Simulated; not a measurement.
# BaTiO3: what the settings do to the optical spectrum, part 2 of 2

Aim: to see which settings the spectrum of BaTiO3 depends on, and what each costs.

DFT, PBE, plane-wave PAW, default files, scalar-relativistic, independent-particle optical response without local fields.

So far, electronic dielectric constant ε∞, mean over x, y and z (by symmetry where fewer were run): step 2 (spectrum) 6.83.

## 6. Scissors of 1.6 eV

Input file input.yaml:

```yaml
crystal:
  lattice:
    - [3.9998, 0.0, 0.0]
    - [0.0, 3.9998, 0.0]
    - [0.0, 0.0, 4.018]
  atoms:
    - { symbol: Ba, position: [0.0, 0.0, 0.0] }
    - { symbol: Ti, position: [0.5, 0.5, 0.5] }
    - { symbol: O, position: [0.0, 0.5, 0.5] }
    - { symbol: O, position: [0.5, 0.0, 0.5] }
    - { symbol: O, position: [0.5, 0.5, 0.0] }
kpoints:
  mp_grid: { grid: [6, 6, 6] }
scf:
  occupations: { method: fixed }
hamiltonian:
  xc: pbe
  pseudopotentials: { kind: paw }
output:
  optics:
    e_range: [0, 14]
    de: 0.05
    sigma: 0.1
    scissors: 1.6
    nscf_kmesh: { grid: [6, 6, 6] }
    bands: { spectra_wanted_up_to: 14 }
```

Command:

```bash
dft run input.yaml --threads 4 --pin off --max-ram 8192MiB --backend cpu --events-out ev --progress --plain --runs-dir out
```

Numbers of over 12 decimals in the logs are rounded to 6 here.

The log of the run:

```text
[...]
Crystal: 5 atoms, lattice volume = 64.282 Å³
Basis set: ecut = 420 eV, 1237 PW (Γ)
Bands: 25, of which v1, the nominal top of the filled ones, is band 20 counted from 1 (19 counted from 0)
[...]
k-points: 40 of 216
[...]
SCF 1 converged in 10 iterations: F = -10159.562691 eV  dr2 = 6.88e-13
[...]
SCF converged after 10 iterations
Free energy (F): -10159.562691 eV
[...]
Fermi energy:    10.275771 eV
[...]
(head of the table of spectra)
# eps_inf(xx yy zz) = 5.547217 5.547217 5.531430
# eps_inf_bands = all
# eps_inf_summed_bands(xx yy zz) = 5.239670 5.239670 5.224301
# eps_inf_completed(xx yy zz) = 5.547217 5.547217 5.531430
# k_sum = mesh_cells
# eps2_relative_error = 0.0028
# eps_inf_relative_error = 0.0042
# f_sum_n_eff(xx yy zz) = 20.234818 20.234818 20.237050 of n_electrons = 40.000000
# f_sum_n_eff_momentum_only(xx yy zz) = 17.974319 17.974319 17.994836
# n_bands = 41
# n_bands_set_by = photon_energy
# valid_up_to_ev = 17.439042
# evaluated_top_ev = 77.300000
# all_electron_strengths = true
# band_completion = completed
# lanczos_steps = 14
# wanted_up_to_ev = 14.000000
# change_inside_cells = 0.0031 (estimated)
```

Run time: 48 s. Hardware: 4 threads of Intel Xeon at 2.50GHz (Skylake/Cascade Lake), shared host; peak memory 1 GiB.

Numbers from this step:

- electronic dielectric constant ε∞, mean over x, y and z (by symmetry where fewer were run): 5.542
- absorption onset, first axis (α over 10⁴ cm⁻¹, or the direct gap if that lies higher): 3.508 eV
- main peak of Im epsilon, first axis: 5.660 eV
- photocurrent from vertical transitions in a film 500 nm thick on a perfect mirror (two passes), AM1.5G, no front reflection, all carriers collected: 0.4090 mA/cm²
- least direct gap on the mesh: 3.508 eV
- bands summed: 41
- spectra valid up to: 17.44 eV
- program's estimate of the k-sum error in Im epsilon: 0.28 %
- electrons in the f-sum: 20.23

The runs together, line E ∥ x or y. Im ε, E ∥ x or y against photon energy; read off at these points:

```tsv
photon energy (eV)	base run	scissors of 1.6 eV
1.50	0	0
2.00	0.570	0
2.50	2.54	0
3.00	4.10	0
3.50	6.44	0.178
4.00	9.69	1.99
4.50	5.59	3.52
5.00	3.55	6.17
5.50	2.76	8.65
5.65	2.69	9.87
6.00	2.54	7.70
6.50	4.11	3.98
7.00	4.65	2.82
7.50	3.64	2.64
8.00	3.85	3.86
8.50	5.12	4.50
8.80	5.46	4.27
9.00	4.80	3.94
9.50	4.09	3.67
10.00	4.72	4.99
10.40	4.44	5.45
10.50	4.46	5.26
11.00	3.58	4.07
11.50	2.74	4.85
12.00	2.68	4.45
12.50	1.34	3.33
13.00	1.16	2.79
```

ε∞ goes from 6.83 to 5.54, the least direct gap goes from 1.91 to 3.51 eV, the onset goes from 1.93 to 3.51 eV and the main peak goes from 4.06 to 5.66 eV, at about the same cost.

## 7. Scissors of 2 eV

Changes to input.yaml since step 6:

```diff
@@ -23,3 +23,3 @@
     sigma: 0.1
-    scissors: 1.6
+    scissors: 2.0
     nscf_kmesh: { grid: [6, 6, 6] }
```

The log of the run:

```text
[...]
Crystal: 5 atoms, lattice volume = 64.282 Å³
Basis set: ecut = 420 eV, 1237 PW (Γ)
Bands: 25, of which v1, the nominal top of the filled ones, is band 20 counted from 1 (19 counted from 0)
[...]
k-points: 40 of 216
[...]
SCF 1 converged in 10 iterations: F = -10159.562691 eV  dr2 = 6.88e-13
[...]
SCF converged after 10 iterations
Free energy (F): -10159.562691 eV
[...]
Fermi energy:    10.275771 eV
[...]
(head of the table of spectra)
# eps_inf(xx yy zz) = 5.324150 5.324150 5.309240
# eps_inf_bands = all
# eps_inf_summed_bands(xx yy zz) = 5.001389 5.001389 4.985974
# eps_inf_completed(xx yy zz) = 5.324150 5.324150 5.309240
# k_sum = mesh_cells
# eps2_relative_error = 0.0030
# eps_inf_relative_error = 0.0042
# f_sum_n_eff(xx yy zz) = 19.812715 19.812715 19.797142 of n_electrons = 40.000000
# f_sum_n_eff_momentum_only(xx yy zz) = 17.634660 17.634660 17.640295
# n_bands = 40
# n_bands_set_by = photon_energy
# valid_up_to_ev = 15.788779
# evaluated_top_ev = 76.800000
# all_electron_strengths = true
# band_completion = completed
# lanczos_steps = 13
# wanted_up_to_ev = 14.000000
# change_inside_cells = 0.0017 (estimated)
```

Wall time 48 s (4 threads); peak memory 0.99 GiB; 2.8 min of CPU time.

Read-outs, printed or worked out from the files:

| Item | Value |
| --- | --- |
| electronic dielectric constant ε∞, mean over x, y and z (by symmetry where fewer were run) | 5.319 |
| absorption onset, first axis (α over 10⁴ cm⁻¹, or the direct gap if that lies higher) | 3.908 eV |
| main peak of Im epsilon, first axis | 6.060 eV |
| least direct gap on the mesh | 3.908 eV |
| bands summed | 40 |
| spectra valid up to | 15.79 eV |
| program's estimate of the k-sum error in Im epsilon | 0.3 % |
| electrons in the f-sum | 19.81 |

The runs together, line E ∥ x or y. Table of Im ε, E ∥ x or y by photon energy; read off at these points:

```tsv
photon energy (eV)	base run	scissors of 2 eV
1.50	0	0
2.00	0.570	0
2.50	2.54	0
3.00	4.10	0
3.50	6.44	0
4.00	9.69	0.569
4.50	5.59	2.54
5.00	3.55	4.11
5.50	2.76	6.44
6.00	2.54	9.69
6.50	4.11	5.59
7.00	4.65	3.55
7.50	3.64	2.76
8.00	3.85	2.54
8.50	5.12	4.11
8.80	5.46	4.32
9.00	4.80	4.65
9.50	4.09	3.64
10.00	4.72	3.85
10.50	4.46	5.12
10.80	3.09	5.45
11.00	3.58	4.80
11.50	2.74	4.09
12.00	2.68	4.72
12.50	1.34	4.46
13.00	1.16	3.59
```

ε∞ goes from 6.83 to 5.32, the least direct gap goes from 1.91 to 3.91 eV, the onset goes from 1.93 to 3.91 eV and the main peak goes from 4.06 to 6.06 eV, at about the same cost.

## 8. The ladder

Times are for 4 threads of Intel Xeon at 2.50GHz (Skylake/Cascade Lake), shared host. The series side by side:

```tsv
no.	run	least direct gap on the mesh (eV)	absorption onset, first axis (α over 10⁴ cm⁻¹, or the direct gap if that lies higher) (eV)	electronic dielectric constant ε∞, mean over x, y and z (by symmetry where fewer were run)	main peak of Im epsilon, first axis (eV)	time	memory (GiB)
1	spectrum	1.908	1.935	6.835	4.060	57 s	1.1
2	scissors of 0.4 eV	2.308	2.320	6.429	4.460	52 s	1.0
3	scissors of 0.8 eV	2.708	2.710	6.089	4.860	52 s	1.0
4	scissors of 1.2 eV	3.108	3.108	5.797	5.260	51 s	1.0
5	scissors of 1.6 eV	3.508	3.508	5.542	5.660	48 s	1.0
6	scissors of 2 eV	3.908	3.908	5.319	6.060	48 s	0.99
```

## 9. Summary of results

* electronic dielectric constant ε∞, mean over x, y and z (by symmetry where fewer were run) (independent particles): 6.83
* absorption onset, first axis (α over 10⁴ cm⁻¹, or the direct gap if that lies higher): 1.93 eV
* main peak of Im epsilon, first axis: 4.06 eV
* photocurrent from vertical transitions in a film 500 nm thick on a perfect mirror (two passes), AM1.5G, no front reflection, all carriers collected: 15.9 mA/cm²

**Reading.** ε∞ moves most in “scissors of 2 eV” (-22 %), “scissors of 1.6 eV” (-19 %) and “scissors of 1.2 eV” (-15 %). The absorption coefficient passes 10⁴ cm⁻¹ at 1.93 eV, inside the visible range. Across the runs of step 8 the least direct gap on the mesh runs from 1.91 eV (spectrum) to 3.91 eV (scissors of 2 eV). Excitons and phonon-assisted transitions are missing, and so are local fields; PBE gaps are as a rule too small, which pulls the onset down and ε∞ up. In the base run ε includes the program's bounded estimate of what the bands above those summed add. Spin-orbit coupling is left out although heavy atoms are present.

[Logs are printed without paths, hosts, clocks, repeated set-up lines and the standing remarks that a program may print on its own settings, such as how far it seeks lower states.]

[Hosts, paths, dates, database ids (printed as entryN), source tags and the programs' standing remarks are cut or masked in the printed files.]
